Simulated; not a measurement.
# P_Al (0) in a 80-atom cell of Al2O3 (R-3c)

One charge state (0) of a substitutional impurity in Al2O3 (R-3c), run in a cell of 80 host atoms with 1 Al taken out and 1 P put in.

Main program and level: unnamed code; plane-wave PAW DFT, PBEsol; relaxation and single points of a defect supercell.

## Step 1: The starting structure

The cell holds 80 atoms: 31 Al, 1 P and 48 O. Its edges and angles: a = 10.278 Å, b = 10.278 Å, c = 10.278 Å, α = 55.3°, β = 55.3°, γ = 55.3°. It derives from Al2O3 (space group R-3c). Nearest the centre at fractional (0.426, 0.426, 0.426): P2 at 0.00 Å, O49 at 1.86 Å, O20 at 1.86 Å, O26 at 1.86 Å, O47 at 1.97 Å, O25 at 1.97 Å, O18 at 1.97 Å, Al1 at 2.66 Å.

Structure file:

```xyz
80
Lattice="4.7733 2.7559 8.6752 -4.7733 2.7559 8.6752 0.0000 -5.5117 8.6752" Properties=species:S:1:pos:R:3 pbc="T T T"
Al    0.0000    0.0000    8.4317
P     0.0000    0.0000   11.0876
Al    0.0000    0.0000    1.9253
Al    0.0000    0.0000    4.5811
O     0.9268   -1.3779    5.4220
O     1.6567    0.1137    7.5908
O    -1.6567   -0.1137    5.4220
O     0.7299    1.4916    5.4220
O    -0.7299   -1.4916    7.5908
O    -0.9268    1.3779    7.5908
Al    0.0000   -2.7559   12.7694
Al    0.0000   -2.7559   15.4252
Al    0.0000   -2.7559    6.2629
Al    0.0000   -2.7559    8.9188
O     0.9268   -4.1338    9.7597
O     1.6567   -2.6422   11.9285
O    -1.6567   -2.8696    9.7597
O     0.7299   -1.2642    9.7597
O    -0.7299   -4.2475   11.9285
O    -0.9268   -1.3779   11.9285
Al   -2.3867    1.3779   12.7694
Al   -2.3867    1.3779   15.4252
Al   -2.3867    1.3779    6.2629
Al   -2.3867    1.3779    8.9188
O    -1.4598    0.0000    9.7597
O    -0.7299    1.4916   11.9285
O    -4.0434    1.2642    9.7597
O    -1.6567    2.8696    9.7597
O    -3.1166   -0.1137   11.9285
O    -3.3135    2.7559   11.9285
Al   -2.3867   -1.3779   17.1070
Al   -2.3867   -1.3779   19.7628
Al   -2.3867   -1.3779   10.6005
Al   -2.3867   -1.3779   13.2564
O    -1.4598   -2.7559   14.0973
O    -0.7299   -1.2642   16.2661
O    -4.0434   -1.4916   14.0973
O    -1.6567    0.1137   14.0973
O    -3.1166   -2.8696   16.2661
O    -3.3135    0.0000   16.2661
Al    2.3867    1.3779   12.7694
Al    2.3867    1.3779   15.4252
Al    2.3867    1.3779    6.2629
Al    2.3867    1.3779    8.9188
O     3.3135    0.0000    9.7597
O     4.0434    1.4916   11.9285
O     0.7299    1.2642    9.7597
O     3.1166    2.8696    9.7597
O     1.6567   -0.1137   11.9285
O     1.4598    2.7559   11.9285
Al    2.3867   -1.3779   17.1070
Al    2.3867   -1.3779   19.7628
Al    2.3867   -1.3779   10.6005
Al    2.3867   -1.3779   13.2564
O     3.3135   -2.7559   14.0973
O     4.0434   -1.2642   16.2661
O     0.7299   -1.4916   14.0973
O     3.1166    0.1137   14.0973
O     1.6567   -2.8696   16.2661
O     1.4598    0.0000   16.2661
Al    0.0000    2.7559   17.1070
Al    0.0000    2.7559   19.7628
Al    0.0000    2.7559   10.6005
Al    0.0000    2.7559   13.2564
O     0.9268    1.3779   14.0973
O     1.6567    2.8696   16.2661
O    -1.6567    2.6422   14.0973
O     0.7299    4.2475   14.0973
O    -0.7299    1.2642   16.2661
O    -0.9268    4.1338   16.2661
Al    0.0000    0.0000   21.4446
Al    0.0000    0.0000   24.1004
Al    0.0000    0.0000   14.9382
Al    0.0000    0.0000   17.5940
O     0.9268   -1.3779   18.4349
O     1.6567    0.1137   20.6037
O    -1.6567   -0.1137   18.4349
O     0.7299    1.4916   18.4349
O    -0.7299   -1.4916   20.6037
O    -0.9268    1.3779   20.6037
```

The host's dielectric constants go in as inputs: (3.29, 3.29, 3.26) for the electrons alone, (9.66, 9.66, 11.75) with the ions, from a response run on this crystal (DFPT, PBEsol) at that run's own cell.

The cell's shortest repeat is 9.5 Å.

## Step 2: Relaxation, PBEsol

Random displacements of about 0.05 Å break the site symmetry at the start, so that the relaxation can reach a distorted minimum if there is one. Forces are taken at one point at (¼, ¼, ¼).

q0.relax/input.yaml reads:

```yaml
crystal:
  lattice:
    - [2.38665266, 1.37793456, 4.33762254]
    - [-2.38665266, 1.37793456, 4.33762254]
    - [0.0, -2.75586912, 4.33762254]
  atoms:
    - { symbol: Al, position: [0.6479532, 0.6479532, 0.6479532] }
    - { symbol: Al, position: [0.8520468, 0.8520468, 0.8520468] }
    - { symbol: Al, position: [0.1479532, 0.1479532, 0.1479532] }
    - { symbol: Al, position: [0.3520468, 0.3520468, 0.3520468] }
    - { symbol: O, position: [0.44416831, 0.05583169, 0.75] }
    - { symbol: O, position: [0.94416831, 0.25, 0.55583169] }
    - { symbol: O, position: [0.05583169, 0.75, 0.44416831] }
    - { symbol: O, position: [0.75, 0.44416831, 0.05583169] }
    - { symbol: O, position: [0.25, 0.55583169, 0.94416831] }
    - { symbol: O, position: [0.55583169, 0.94416831, 0.25] }
  supercell: [2, 2, 2]
  defects: [{ substitution: { at: 1, symbol: P } }]
basis:
  ecutwfc: 420
  xc_grid: 2
hamiltonian:
  xc: pbesol
  pseudopotentials: { kind: paw, paw: { folder: soft_1 }, xc_functional: pbe }
kpoints:
  mp_grid: { grid: [1, 1, 1], shift: [0.25, 0.25, 0.25] }
scf:
  occupations: { method: fixed }
  max_iter: 80
output:
  forces: true
  charged_corrections: { epsilon: [3.29, 3.29, 3.26], static_epsilon: [9.66, 9.66, 11.75] }
relax:
  f_tol: 0.02
  max_steps: 80
  random_displacement: { amplitude: 0.05, seed: 5971 }
checkpoint:
  write: "../q0.relax.run"
  compress: false
  write_wavefunctions: true
  write_every: 100000
```

The run is started by

```sh
dft run input.yaml --threads 4 --pin off --max-ram 7536MiB --backend cpu --events-out ev --progress --plain --runs-dir out
```

Numbers of over 12 decimals in the logs are rounded to 6 here.

The log of the run:

```text
[... repeated set-up lines and file paths are left out, and long positions are rounded to six places ...]
Engine: dft, aarch64-unknown-linux-gnu
Pseudopotentials: kind: paw
Pseudopotential: Al, paw, valence charge 3, recommended cutoff 420 eV (normal), soft_1/Al.paw
Pseudopotential: P, paw, valence charge 5, recommended cutoff 420 eV (normal), soft_1/P.paw
Pseudopotential: O, paw, valence charge 6, recommended cutoff 420 eV (normal), soft_1/O.paw
Functional definition: PBEsol
  exchange = pbesol_x
  correlation = pbesol_c
Crystal: 80 atoms, lattice volume = 684.717 Å³
Basis set: ecut = 420 eV, 13355 PW (Γ), exchange–correlation on 144×144×144 points (8 copies of the dense FFT grid, shifted against one another)
Bands: 273, of which v1, the nominal top of the filled ones, is band 193 counted from 1 (192 counted from 0)
Symmetry: 1 space group operations
k-points: 1
Non-local potential: Al, projectors of the file, l = 0: 2, l = 1: 2, l = 2: 1
Non-local potential: P, projectors of the file, l = 0: 2, l = 1: 2, l = 2: 1
Non-local potential: O, projectors of the file, l = 0: 2, l = 1: 2, l = 2: 1
PAW form: soft (Blöchl's): semilocal exchange-correlation on the pseudo side does not see the compensation charge
PAW frozen core: Al, regenerated for the run's functional, and the local potential with it (the file was generated under x = pbe(κ = 0.804, μ = 0.219515), c = pbe(β = 0.066725))
PAW frozen core: P, regenerated for the run's functional, and the local potential with it (the file was generated under x = pbe(κ = 0.804, μ = 0.219515), c = pbe(β = 0.066725))
PAW frozen core: O, regenerated for the run's functional, and the local potential with it (the file was generated under x = pbe(κ = 0.804, μ = 0.219515), c = pbe(β = 0.066725))
PAW one-centre angular grid: Al, 110 points (default); XC on 64 Gauss nodes
PAW one-centre angular grid: P, 110 points (default); XC on 64 Gauss nodes
PAW one-centre angular grid: O, 110 points (default); XC on 64 Gauss nodes
Initial density: superposition of atomic densities (chi_scale 0.1, normalization cell, long waves kept (reshape's long-wave potential 0.03 eV rms))
Initial wavefunctions: pseudopotential atomic-orbital guess
Functional: x = pbesol(κ = 0.804, μ = 0.123457), c = pbesol(β = 0.046)
SCF iter   1: F=—  HF=-44062.708624 eV  |F-HF|=—  |Δ(HF+E_count)|=         —  Δρ=1.18e-1  dr2=9.10e1  ethr=3.10e-3  ⟨swp⟩=5.0  Hψ=825  notcnv=0  defer=78
preconditioner: auto → Resta (q_TF=auto, 2.480 Å⁻¹)  ε∞=3.3  [insulator: Δε(μ)=2.063 eV  Ē_g=18.264 eV  n_scr=174 (ndim 8)  ℏωp=27.9 eV  f_vac=0.000  ε∞_Penn≈3.3]
SCF iter   2: F=—  HF=-44038.338141 eV  |F-HF|=—  |Δ(HF+E_count)|=    2.44e1  Δρ=4.15e-2  dr2=5.93e0  ethr=3.10e-3  ⟨swp⟩=3.0  Hψ=481  notcnv=0  defer=77
SCF iter   3: F=—  HF=-44037.064437 eV  |F-HF|=—  |Δ(HF+E_count)|=    1.27e0  Δρ=2.06e-2  dr2=1.66e0  ethr=1.54e-3  ⟨swp⟩=2.0  Hψ=283  notcnv=0  defer=78
SCF iter   4: F=—  HF=-44036.785571 eV  |F-HF|=—  |Δ(HF+E_count)|=   2.79e-1  Δρ=2.22e-3  dr2=2.27e-2  ethr=4.29e-4  ⟨swp⟩=3.0  Hψ=390  notcnv=0  defer=78
SCF iter   5: F=—  HF=-44036.787451 eV  |F-HF|=—  |Δ(HF+E_count)|=   1.88e-3  Δρ=1.09e-3  dr2=5.65e-3  ethr=5.87e-6  ⟨swp⟩=3.0  Hψ=394  notcnv=0  defer=78
SCF iter   6: F=—  HF=-44036.788557 eV  |F-HF|=—  |Δ(HF+E_count)|=   1.11e-3  Δρ=3.66e-4  dr2=7.37e-4  ethr=1.46e-6  ⟨swp⟩=2.0  Hψ=366  notcnv=0  defer=78
SCF iter   7: F=—  HF=-44036.788804 eV  |F-HF|=—  |Δ(HF+E_count)|=   2.47e-4  Δρ=1.68e-4  dr2=1.56e-4  ethr=1.91e-7  ⟨swp⟩=2.0  Hψ=391  notcnv=0  defer=78
SCF iter   8: F=-44036.788807 eV  HF=-44036.788806 eV  |F-HF|=1.86e-6  |Δ(HF+E_count)|=   1.68e-6  Δρ=2.91e-5  dr2=5.58e-6  ethr=2.59e-9  ⟨swp⟩=3.0  Hψ=883  notcnv=0
SCF 1 converged in 8 iterations: F = -44036.788807 eV  dr2 = 5.58e-6
  greatest PAW one-centre occupation: 0.928 electrons in one spin orbital (limit 2), on the P atom at site 1 (counted from 0), in its partial waves of l = 0
relax step   1: F+E_penalty+E_count = -44036.78880747 eV  Δ(F+E_penalty+E_count) = +0.000e0 eV  max|allowed force component| = 2.125e0 eV/Å  Δτ_max = 0.0000 Å  (8 SCF iters, dr2 threshold 1.00e-5 eV, accepted)
[... the SCF cycles and remarks between the steps are left out from here to the last step ...]
relax step   2: F+E_penalty+E_count = -44038.37468460 eV  Δ(F+E_penalty+E_count) = -1.586e0 eV  max|allowed force component| = 1.237e0 eV/Å  Δτ_max = 0.0665 Å  (5 SCF iters, dr2 threshold 1.00e-4 eV, accepted)
relax step   3: F+E_penalty+E_count = -44039.27085895 eV  Δ(F+E_penalty+E_count) = -8.962e-1 eV  max|allowed force component| = 7.070e-1 eV/Å  Δτ_max = 0.1990 Å  (7 SCF iters, dr2 threshold 9.57e-5 eV, accepted)
relax step   4: F+E_penalty+E_count = -44039.37010145 eV  Δ(F+E_penalty+E_count) = -9.924e-2 eV  max|allowed force component| = 2.502e-1 eV/Å  Δτ_max = 0.1159 Å  (6 SCF iters, dr2 threshold 1.00e-4 eV, accepted)
relax step   5: F+E_penalty+E_count = -44039.38982476 eV  Δ(F+E_penalty+E_count) = -1.972e-2 eV  max|allowed force component| = 2.564e-1 eV/Å  Δτ_max = 0.0577 Å  (6 SCF iters, dr2 threshold 7.83e-6 eV, accepted)
relax step   6: F+E_penalty+E_count = -44039.39964721 eV  Δ(F+E_penalty+E_count) = -9.822e-3 eV  max|allowed force component| = 9.792e-2 eV/Å  Δτ_max = 0.0332 Å  (6 SCF iters, dr2 threshold 8.23e-6 eV, accepted)
relax step   7: F+E_penalty+E_count = -44039.40485596 eV  Δ(F+E_penalty+E_count) = -5.209e-3 eV  max|allowed force component| = 6.657e-2 eV/Å  Δτ_max = 0.0243 Å  (6 SCF iters, dr2 threshold 1.40e-6 eV, accepted)
relax step   8: F+E_penalty+E_count = -44039.40740427 eV  Δ(F+E_penalty+E_count) = -2.548e-3 eV  max|allowed force component| = 1.057e-1 eV/Å  Δτ_max = 0.0214 Å  (6 SCF iters, dr2 threshold 6.46e-7 eV, accepted)
relax step   9: F+E_penalty+E_count = -44039.40826501 eV  Δ(F+E_penalty+E_count) = -8.607e-4 eV  max|allowed force component| = 2.735e-2 eV/Å  Δτ_max = 0.0128 Å  (4 SCF iters, dr2 threshold 5.17e-6 eV, accepted)
SCF iter   1: F=—  HF=-44039.408066 eV  |F-HF|=—  |Δ(HF+E_count)|=         —  Δρ=1.48e-4  dr2=1.49e-4  ethr=6.89e-7  ⟨swp⟩=4.0  Hψ=535  notcnv=0  defer=78
SCF iter   2: F=—  HF=-44039.408034 eV  |F-HF|=—  |Δ(HF+E_count)|=   3.14e-5  Δρ=7.32e-5  dr2=3.07e-5  ethr=3.85e-8  ⟨swp⟩=2.0  Hψ=426  notcnv=0  defer=77
SCF iter   3: F=—  HF=-44039.408493 eV  |F-HF|=—  |Δ(HF+E_count)|=   4.59e-4  Δρ=3.27e-5  dr2=6.35e-6  ethr=7.94e-9  ⟨swp⟩=2.0  Hψ=391  notcnv=0  defer=76
SCF iter   4: F=—  HF=-44039.408492 eV  |F-HF|=—  |Δ(HF+E_count)|=   1.46e-6  Δρ=7.60e-6  dr2=2.38e-7  ethr=1.65e-9  ⟨swp⟩=2.0  Hψ=391  notcnv=0  defer=76
SCF iter   5: F=-44039.408491 eV  HF=-44039.408492 eV  |F-HF|=3.26e-8  |Δ(HF+E_count)|=   2.02e-8  Δρ=2.89e-6  dr2=4.21e-8  ethr=2.59e-11  ⟨swp⟩=4.0  Hψ=774  notcnv=0
SCF 10 converged in 5 iterations: F = -44039.408491 eV  dr2 = 4.21e-8
relax step  10: F+E_penalty+E_count = -44039.40849147 eV  Δ(F+E_penalty+E_count) = -2.265e-4 eV  max|allowed force component| = 3.108e-3 eV/Å  Δτ_max = 0.0028 Å  (5 SCF iters, accepted)
NSCF: frozen V_eff on 1 k-points
the band table was solved once a step of the walk had ended and its energy, with any forces and stress, was formed, with the checks that follow a solve (1436 applications of the Hamiltonian). They found nothing against the state; [...]
SCF converged after 5 iterations
Free energy (F): -44039.408491 eV
Harris-Foulkes:  -44039.408492 eV  (|F-HF|=3.26e-8)
Internal energy: -44039.408491 eV  (E = F + TS)
E sigma→0 (E₀):  -44039.408491 eV
Fermi energy:    10.262629 eV
--- Per-component energies (eV) ---
  E_band       = 472.388857
  E_kinetic    = 9141.135139
  E_local      = -15709.198628  (includes V_loc(G=0)·N_el)
  E_nonlocal   = 2854.040244
  E_hartree    = 5931.606469
  E_xc         = -4714.860515
  E_vxc        = -5446.173999  (∫ρ·V_xc dr)
  E_paw        = -22265.945612  (= ΣΔE_a)
  E_vpaw       = -2230.667537  (= ΣTr[D̂ρ^β])
  E_aug_tail   = 0.038020  (compensation charges beyond the density's cutoff)
  E_ewald      = -19278.556837
  E_core_change = 2.333227  (= ΣΔE_core)
  E_smearing   = -0.000000  (= −TS)
  E_closure    = 0.000000  (closes the sum)
  Σ components = -44039.408491   (vs F -44039.408491, Δ=0.00e0)
--- Forces (eV/Å), atoms counted from 1 ---
  atom   1  Al    -0.00265153    -0.00236884     0.00106122
  atom   2  P      0.00077972    -0.00309882    -0.00072604
  [... 15 atoms left out ...]
  atom  18  O     -0.00010225    -0.00048397    -0.00017505
  [... 1 atom left out ...]
  atom  20  O     -0.00269513     0.00250660    -0.00162854
  [... 4 atoms left out ...]
  atom  25  O      0.00222005     0.00310857    -0.00263377
  atom  26  O      0.00068140     0.00033467     0.00181353
  [... 20 atoms left out ...]
  atom  47  O     -0.00208823     0.00207644     0.00298016
  [... 1 atom left out ...]
  atom  49  O     -0.00183828     0.00028861    -0.00145414
  [... 3 atoms left out ...]
  atom  53  Al    -0.00137376     0.00203380     0.00022615
  [... 9 atoms left out ...]
  atom  63  Al    -0.00060192     0.00303582     0.00077666
  [... 17 atoms left out ...]
  max |Σ_I F_I| component: 1.86e-5 eV/Å
--- Band table (eV) ---
  k-point 0: bands = ["-11.7923", "-11.2434", "-10.8587", "-10.8244", [... 265 left out ...] "20.4579", "20.5019", "20.5691", "20.6049"]
--- Relaxed structure (10 steps of the walk, 10 accepted, 0 SCFs on fresh bases) ---
  F+E_penalty+E_count = -44039.40849147 eV   max|allowed force component| = 3.108e-3 eV/Å
  atoms:
    - { symbol: Al, position: [0.325618, 0.331282, 0.317716] }
    - { symbol: P, position: [0.425930, 0.411533, 0.451067] }
    [... 15 atoms left out ...]
    - { symbol: O, position: [0.379369, 0.220745, 0.533207] }
    [... 1 atom left out ...]
    - { symbol: O, position: [0.280660, 0.456320, 0.635732] }
    [... 4 atoms left out ...]
    - { symbol: O, position: [0.201986, 0.529104, 0.376512] }
    - { symbol: O, position: [0.478364, 0.652241, 0.252097] }
    [... 20 atoms left out ...]
    - { symbol: O, position: [0.529876, 0.374908, 0.204376] }
    [... 1 atom left out ...]
    - { symbol: O, position: [0.625932, 0.270113, 0.481407] }
    [... 3 atoms left out ...]
    - { symbol: Al, position: [0.580739, 0.063211, 0.579452] }
    [... 9 atoms left out ...]
    - { symbol: Al, position: [0.571076, 0.572497, 0.079317] }
    [... 17 atoms left out ...]
```

Wall time 81 s (4 threads of Arm Neoverse V1, shared host); peak memory 1.4 GiB.

The steps of the relaxation:

| step | energy less that of the first step (eV) | largest force component (eV/Å) |
| --- | --- | --- |
| 1 | 0.0000 | 2.1250 |
| 2 | -1.5859 | 1.2371 |
| 3 | -2.4821 | 0.7070 |
| 4 | -2.5813 | 0.2501 |
| 5 | -2.6010 | 0.2564 |
| 6 | -2.6108 | 0.0979 |
| 7 | -2.6160 | 0.0666 |
| 8 | -2.6186 | 0.1057 |
| 9 | -2.6195 | 0.0274 |
| 10 | -2.6197 | 0.0031 |

The atoms that moved most (Å, from the sites as typed, ahead of the random displacement, the mean shift of all atoms taken out):

| atom | dx | dy | dz | length |
| --- | --- | --- | --- | --- |
| O26 | -0.101 | 0.232 | 0.066 | 0.261 |
| P2 | 0.068 | -0.181 | 0.090 | 0.213 |
| O25 | -0.103 | -0.064 | -0.152 | 0.194 |
| O47 | 0.009 | 0.100 | -0.138 | 0.171 |
| O20 | 0.087 | -0.098 | -0.021 | 0.133 |
| Al11 | 0.043 | -0.078 | 0.040 | 0.098 |
| Al53 | 0.083 | -0.044 | 0.012 | 0.094 |
| O79 | 0.021 | 0.085 | -0.015 | 0.088 |

The largest force component ends at 0.0031 eV/Å, within the tolerance of 0.02 eV/Å. The energy fell by 2.62 eV, counted from the randomly displaced start.

Neighbours of P2 at the end:

| atom | distance (Å) |
| --- | --- |
| O20 | 1.741 |
| O49 | 1.803 |
| O18 | 1.874 |
| O26 | 2.259 |
| O25 | 2.266 |
| O47 | 2.293 |
| Al1 | 2.735 |
| Al53 | 2.762 |

(Continued in part 2 of 2.)

[Logs are printed without paths, hosts, clocks, repeated set-up lines and the standing remarks that a program may print on its own settings, such as how far it seeks lower states.]

[Hosts, paths, dates, database ids (printed as entryN), source tags and the programs' standing remarks are cut or masked in the printed files.]

[A defect's name tells the site on which it was built; relaxed atoms can leave that site.]

[For some hosts the program warned that the k-mesh of the response run may be too coarse for force constants and the static dielectric constant; such warnings are not shown here.]
